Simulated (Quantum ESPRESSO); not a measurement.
# Collinear magnetic orders of Mn3As2 with Quantum ESPRESSO

Does Mn3As2 prefer parallel or opposed moments, or none?

Program: Quantum ESPRESSO 7.5. Level of theory: PBE; plane waves with GBRV 1.5 PBE potentials, no spin-orbit coupling. Results are calculated unless marked as measured.

## 1. The starting structure

Symmetry: C2/m, No. 12, monoclinic system. The conventional cell has a = 12.867 Å, b = 3.481 Å, c = 8.702 Å, α = 90.00°, β = 131.71°, γ = 90.00°. Nearest to Mn lie 5 As at 2.47 to 2.55 Å. Nearest to Mn lie 5 As at 2.43 to 2.49 Å and 2 Mn at 2.65 Å. Nearest to Mn lie 6 As at 2.49 to 2.61 Å. Mn has 4 As at 2.47 to 2.55 Å and 4 Mn at 2.65 Å nearest. Nearest to As lie 8 Mn at 2.47 to 2.61 Å. Nearest to As lie 7 Mn at 2.43 to 2.51 Å. Farther neighbours are not listed.

The cell comes from Materials Project 2023-11-01, a database of computed structures, and need not be the stable phase.

## 2. Run 1, typed as ferro ++++++

The signs are those of the starting moments on the seeded atoms, the atoms that are given a moment.

File pw.in:

```
&CONTROL
  calculation = 'scf'
  prefix = 'pwscf'
  outdir = './tmp'
  pseudo_dir = './pseudo'
  disk_io = 'nowf'
/
&SYSTEM
  ibrav = 0
  celldm(1) = 8
  nat = 10
  ntyp = 2
  ecutwfc = 40
  ecutrho = 280
  nbnd = 80
  occupations = 'smearing'
  smearing = 'fd'
  degauss = 0.00367493
  nspin = 2
  starting_magnetization(1) = 0.2333
  starting_magnetization(2) = 0
/
&ELECTRONS
  conv_thr = 2d-08
  electron_maxstep = 150
  mixing_beta = 0.3
/
ATOMIC_SPECIES
Mn     54.9380 mn_pbe_v1.5.uspp.F.UPF
As     74.9216 as_pbe_v1.uspp.F.UPF
CELL_PARAMETERS alat
   1.5197302688596   -0.4111708620799    0.0000000000000
   1.5197302688596    0.4111708620799    0.0000000000000
  -1.3676625903164    0.0000000000000    1.5345882405145
ATOMIC_POSITIONS crystal
Mn      0.3042720000    0.3042720000    0.6737940000
Mn      0.6957280000    0.6957280000    0.3262060000
Mn      0.3927880000    0.3927880000    0.0904600000
Mn      0.6072120000    0.6072120000    0.9095400000
Mn      0.5000000000    0.5000000000    0.5000000000
Mn      0.0000000000    0.0000000000    0.0000000000
As      0.0600470000    0.0600470000    0.3449490000
As      0.9399530000    0.9399530000    0.6550510000
As      0.2495390000    0.2495390000    0.1791960000
As      0.7504610000    0.7504610000    0.8208040000
K_POINTS automatic
10 10 6 0 0 0
```

The run is started by

```sh
OMP_NUM_THREADS=1 mpirun -n 4 pw.x -nk 4 -in pw.in > pw.out
```

The log of the run:

```text
Program PWSCF v.7.5 starts

     Message from routine setup:
     using ibrav=0 with symmetry is DISCOURAGED, use correct ibrav instead

     K-points division:     npool     =       4
     Subspace diagonalization in iterative solution of the eigenvalue problem:

     G-vector sticks info
     --------------------
     sticks:   dense  smooth     PW     G-vecs:    dense   smooth      PW
     Sum        1789    1029    329                77735    33617    6271

     Using Slab Decomposition

     bravais-lattice index     =            0
     lattice parameter (alat)  =       8.0000  a.u.
     unit-cell volume          =     981.9303 (a.u.)^3
     number of atoms/cell      =           10
     number of atomic types    =            2
     number of electrons       =       110.00
     number of Kohn-Sham states=           80
     kinetic-energy cutoff     =      40.0000  Ry
     charge density cutoff     =     280.0000  Ry
     scf convergence threshold =      2.0E-08
     mixing beta               =       0.3000
     number of iterations used =            8  plain     mixing
     Exchange-correlation= SLA  PW   PBE  PBE
                           (   1   4   3   4   0   0   0)

     celldm(1)=   8.000000  celldm(2)=   0.000000  celldm(3)=   0.000000
     celldm(4)=   0.000000  celldm(5)=   0.000000  celldm(6)=   0.000000

     crystal axes: (cart. coord. in units of alat)
               a(1) = (   1.519730  -0.411171   0.000000 )
               a(2) = (   1.519730   0.411171   0.000000 )
               a(3) = (  -1.367663   0.000000   1.534588 )

     reciprocal axes: (cart. coord. in units 2 pi/alat)
               b(1) = (  0.329006 -1.216039  0.293218 )
               b(2) = (  0.329006  1.216039  0.293218 )
               b(3) = ( -0.000000  0.000000  0.651641 )

     PseudoPot. # 1 for Mn read from file:
     mn_pbe_v1.5.uspp.F.UPF
     Pseudo is Ultrasoft + core correction, Zval = 15.0
     Generated by new atomic code, or converted to UPF format
     Using radial grid of  859 points,  6 beta functions with:
                l(1) =   0
                l(2) =   0
                l(3) =   1
                l(4) =   1
                l(5) =   2
                l(6) =   2
     Q(r) pseudized with  8 coefficients,  rinner =    0.950   0.950   0.950
                                                       0.950   0.950

     PseudoPot. # 2 for As read from file:
     as_pbe_v1.uspp.F.UPF
     Pseudo is Ultrasoft + core correction, Zval =  5.0
     Generated by new atomic code, or converted to UPF format
     Using radial grid of  875 points,  6 beta functions with:
                l(1) =   0
                l(2) =   0
                l(3) =   1
                l(4) =   1
                l(5) =   2
                l(6) =   2
     Q(r) pseudized with  8 coefficients,  rinner =    1.300   1.300   1.300
                                                       1.300   1.300

     atomic species   valence    mass     pseudopotential
     Mn               15.00    54.93800     Mn( 1.00)
     As                5.00    74.92160     As( 1.00)

     Starting magnetic structure
     atomic species   magnetization
     Mn              0.233
     As              0.000

      4 Sym. Ops., with inversion, found

   Cartesian axes

     site n.     atom                  positions (alat units)
         1        Mn     tau(   1) = (   0.0032999  -0.0000000   1.0339963  )
         2        Mn     tau(   2) = (   1.6684981  -0.0000000   0.5005919  )
         3        Mn     tau(   3) = (   1.0701449  -0.0000000   0.1388189  )
         4        Mn     tau(   4) = (   0.6016531   0.0000000   1.3957694  )
         5        Mn     tau(   5) = (   0.8358990   0.0000000   0.7672941  )
         6        Mn     tau(   6) = (   0.0000000   0.0000000   0.0000000  )
         7        As     tau(   7) = (  -0.2892634  -0.0000000   0.5293547  )
         8        As     tau(   8) = (   1.9610613  -0.0000000   1.0052336  )
         9        As     tau(   9) = (   0.5133843  -0.0000000   0.2749921  )
        10        As     tau(  10) = (   1.1584137   0.0000000   1.2595962  )

     number of k points=   172  Fermi-Dirac smearing, width (Ry)=  0.0037

     Number of k-points >= 100: set verbosity='high' to print them.

     Dense  grid:    77735 G-vectors     FFT dimensions: (  72,  72,  90)

     Smooth grid:    33617 G-vectors     FFT dimensions: (  54,  54,  72)

     Check: negative core charge=   -0.000033
     Generating pointlists ...
     new r_m :   0.2364 (alat units)  1.8915 (a.u.) for type    1
     new r_m :   0.2364 (alat units)  1.8915 (a.u.) for type    2

     Initial potential from superposition of free atoms

     starting charge     106.9985, renormalised to     110.0000
     Starting wfcs are   94 randomized atomic wfcs

     Self-consistent Calculation

     iteration #  1     ecut=    40.00 Ry     beta= 0.30
     Davidson diagonalization with overlap
     ethr =  1.00E-02,  avg # of iterations =  2.9

     total energy              =   -1426.52617781 Ry
     estimated scf accuracy    <       7.19385072 Ry

     total magnetization       =    14.98 Bohr mag/cell
     absolute magnetization    =    15.64 Bohr mag/cell

     iteration #  2     ecut=    40.00 Ry     beta= 0.30
     Davidson diagonalization with overlap
     ethr =  6.54E-03,  avg # of iterations =  2.3

     total energy              =   -1425.70163114 Ry
     estimated scf accuracy    <      22.58171105 Ry

     total magnetization       =    11.71 Bohr mag/cell
     absolute magnetization    =    13.00 Bohr mag/cell

     iteration #  3     ecut=    40.00 Ry     beta= 0.30
     Davidson diagonalization with overlap
     ethr =  6.54E-03,  avg # of iterations =  1.9

     total energy              =   -1427.25188412 Ry
     estimated scf accuracy    <      32.62170428 Ry

     total magnetization       =    10.95 Bohr mag/cell
     absolute magnetization    =    12.19 Bohr mag/cell

     [... further iterations left out ...]

     iteration # 19     ecut=    40.00 Ry     beta= 0.30
     Davidson diagonalization with overlap
     ethr =  5.64E-10,  avg # of iterations =  1.9

     negative rho (up, down):  0.000E+00 3.528E-06

     total energy              =   -1428.44158335 Ry
     estimated scf accuracy    <       0.00000010 Ry

     total magnetization       =    15.77 Bohr mag/cell
     absolute magnetization    =    17.31 Bohr mag/cell

     iteration # 20     ecut=    40.00 Ry     beta= 0.30
     Davidson diagonalization with overlap
     ethr =  9.44E-11,  avg # of iterations =  4.2

     negative rho (up, down):  0.000E+00 3.497E-06

     total energy              =   -1428.44158340 Ry
     estimated scf accuracy    <       0.00000005 Ry

     total magnetization       =    15.77 Bohr mag/cell
     absolute magnetization    =    17.31 Bohr mag/cell

     iteration # 21     ecut=    40.00 Ry     beta= 0.30
     Davidson diagonalization with overlap
     ethr =  4.13E-11,  avg # of iterations =  2.2

     negative rho (up, down):  0.000E+00 3.499E-06

     total energy              =   -1428.44158343 Ry
     estimated scf accuracy    <       0.00000007 Ry

     total magnetization       =    15.77 Bohr mag/cell
     absolute magnetization    =    17.31 Bohr mag/cell

     iteration # 22     ecut=    40.00 Ry     beta= 0.30
     Davidson diagonalization with overlap
     ethr =  4.13E-11,  avg # of iterations =  1.5

     negative rho (up, down):  0.000E+00 3.491E-06

     Magnetic moment per site  (integrated on atomic sphere of radius R)
     atom   1 (R=0.236)  charge= 13.1316  magn=  2.6858
     atom   2 (R=0.236)  charge= 13.1316  magn=  2.6858
     atom   3 (R=0.236)  charge= 13.1867  magn=  2.4523
     atom   4 (R=0.236)  charge= 13.1867  magn=  2.4523
     atom   5 (R=0.236)  charge= 13.0873  magn=  3.1632
     atom   6 (R=0.236)  charge= 13.1873  magn=  2.2249
     atom   7 (R=0.236)  charge=  2.6903  magn= -0.1011
     atom   8 (R=0.236)  charge=  2.6903  magn= -0.1011
     atom   9 (R=0.236)  charge=  2.7134  magn= -0.1195
     atom  10 (R=0.236)  charge=  2.7134  magn= -0.1195

     End of self-consistent calculation

     Number of k-points >= 100: set verbosity='high' to print the bands.

     the Fermi energy is    13.8323 ev

!    total energy              =   -1428.44158344 Ry
     estimated scf accuracy    <          7.6E-09 Ry
     smearing contrib. (-TS)   =      -0.00430674 Ry
     internal energy E=F+TS    =   -1428.43727671 Ry

     The total energy is F=E-TS. E is the sum of the following terms:
     one-electron contribution =    -753.51563785 Ry
     hartree contribution      =     428.69693260 Ry
     xc contribution           =    -286.63950146 Ry
     ewald contribution        =    -816.97907000 Ry

     total magnetization       =    15.77 Bohr mag/cell
     absolute magnetization    =    17.31 Bohr mag/cell

     convergence has been achieved in  22 iterations

=------------------------------------------------------------------------------=
   JOB DONE.
=------------------------------------------------------------------------------=
```

It took 46 min on 4 MPI ranks of Arm Neoverse V1, shared host; peak memory 2.6 GiB.

Spin moment in the atom's sphere by atom:

```
atom  spin moment in the atom's sphere (μB)
 Mn1                                   2.69
 Mn2                                   2.69
 Mn3                                   2.45
 Mn4                                   2.45
 Mn5                                   3.16
 Mn6                                   2.22
 As7                                  -0.10
 As8                                  -0.10
 As9                                  -0.12
As10                                  -0.12
```

Numbers from this step:

```yaml
smearing_term_ts: 0.05860 eV
magnetization: 15.77 μB
absolute_magnetization: 17.31 μB
final_state: ferromagnetic
```

Spin density in the ac plane of the conventional cell at fractional y = 0.000, with atoms of Mn and As within 0.2 Å of it.

Values in e/Å³, 13 rows by 16 columns, each cell a mean:
```
0.9 0.0 0.0 0.0 0.1 0.2 0.0 0.0 0.0 1.3 1.7 0.1 0.0 0.0 0.1 1.7
0.0 0.0 0.0 0.0 0.0 0.0 0.0 0.0 0.3 2.6 0.6 0.0 0.0 0.0 0.1 0.2
0.0 0.0 0.0 0.0 0.0 0.3 0.1 0.0 0.2 0.3 0.0 0.0 0.0 0.0 0.0 0.0
0.0 0.0 0.0 0.0 1.0 2.2 0.2 0.0 0.0 0.0 0.0 0.0 0.0 0.0 0.0 0.0
0.0 0.0 0.0 0.2 2.7 1.3 0.0 0.0 0.1 0.1 0.0 0.0 0.0 0.0 0.0 0.0
0.0 0.0 0.0 0.2 0.5 0.1 0.0 0.3 1.7 0.3 0.0 0.0 0.0 0.0 0.0 0.0
0.0 0.0 0.0 0.0 0.0 0.0 0.1 2.4 2.8 0.1 0.0 0.0 0.1 0.0 0.0 0.0
0.0 0.0 0.0 0.0 0.0 0.0 0.2 0.9 0.2 0.0 0.1 0.9 0.4 0.0 0.0 0.0
0.0 0.0 0.0 0.0 0.0 0.0 0.0 0.0 0.0 0.0 1.2 3.3 0.3 0.0 0.0 0.0
0.0 0.0 0.0 0.0 0.0 0.0 0.0 0.0 0.0 0.1 1.4 0.9 0.0 0.0 0.0 0.0
0.0 0.0 0.0 0.0 0.0 0.0 0.6 0.4 0.0 0.0 0.1 0.0 0.0 0.0 0.0 0.0
0.4 0.2 0.0 0.0 0.0 0.5 3.1 0.5 0.0 0.0 0.0 0.0 0.0 0.0 0.0 0.0
2.4 0.2 0.0 0.0 0.0 1.0 1.2 0.0 0.0 0.1 0.3 0.1 0.0 0.0 0.0 0.9
```
Columns run along a (12.9 Å), rows up along c (8.7 Å), edges of the conventional cell, whose origin can differ from the input's. Atoms in or near the plane, at fractional coordinates: Mn at (0.30, 0.67), Mn at (0.70, 0.33), Mn at (0.39, 0.09), Mn at (0.61, 0.91), Mn at (0.50, 0.50), Mn at (0.00, 0.00), As at (0.06, 0.34), As at (0.94, 0.66), As at (0.25, 0.18), As at (0.75, 0.82).

Valence density in the ac plane of the conventional cell at fractional y = 0.000, with atoms of Mn and As within 0.2 Å of it. It is the smooth field of the valence electrons, not physical close to the nuclei.

Values in e/Å³, 13 rows by 16 columns, each cell a mean:
```
 5  0  0  0  0  1  0  0  0  7 10  0  0  0  1 10
 0  0  0  0  0  0  0  0  1 13  3  0  0  0  1  1
 0  0  0  0  0  1  0  0  1  2  0  1  1  0  0  0
 0  0  0  0  4 11  1  0  0  0  1  0  0  0  0  0
 0  0  0  1 12  6  0  0  0  1  0  0  0  0  1  1
 0  0  0  1  2  0  0  1  9  1  0  0  0  0  0  0
 0  0  0  0  0  0  0 10 10  0  0  0  0  0  0  0
 0  0  0  0  0  0  1  5  1  0  0  4  2  0  0  0
 1  1  0  0  0  0  0  0  0  0  6 14  1  0  0  0
 0  0  0  0  0  1  0  0  0  0  7  4  0  0  0  0
 0  0  0  1  1  1  3  2  0  0  1  0  0  0  0  0
 2  1  0  0  0  3 14  3  0  0  0  0  0  0  0  0
13  1  0  0  0  6  6  0  0  0  1  0  0  0  0  5
```
Columns run along a (12.9 Å), rows up along c (8.7 Å), edges of the conventional cell, whose origin can differ from the input's. Atoms in or near the plane, at fractional coordinates: Mn at (0.30, 0.67), Mn at (0.70, 0.33), Mn at (0.39, 0.09), Mn at (0.61, 0.91), Mn at (0.50, 0.50), Mn at (0.00, 0.00), As at (0.06, 0.34), As at (0.94, 0.66), As at (0.25, 0.18), As at (0.75, 0.82).

(Continued in part 2 of 2.)

[Logs and program files are shortened in this print: banners, set-up blocks, solver, clock and traceback lines can be left out without a mark of their own.]

[Logs are printed without paths, hosts, clocks, repeated set-up lines and the standing remarks that a program may print on its own settings, such as how far it seeks lower states.]

[Hosts, paths, dates, database ids (printed as entryN), source tags and the programs' standing remarks are cut or masked in the printed files.]

[Where a cell is said to come from a database of computed structures, the database is the Materials Project.]
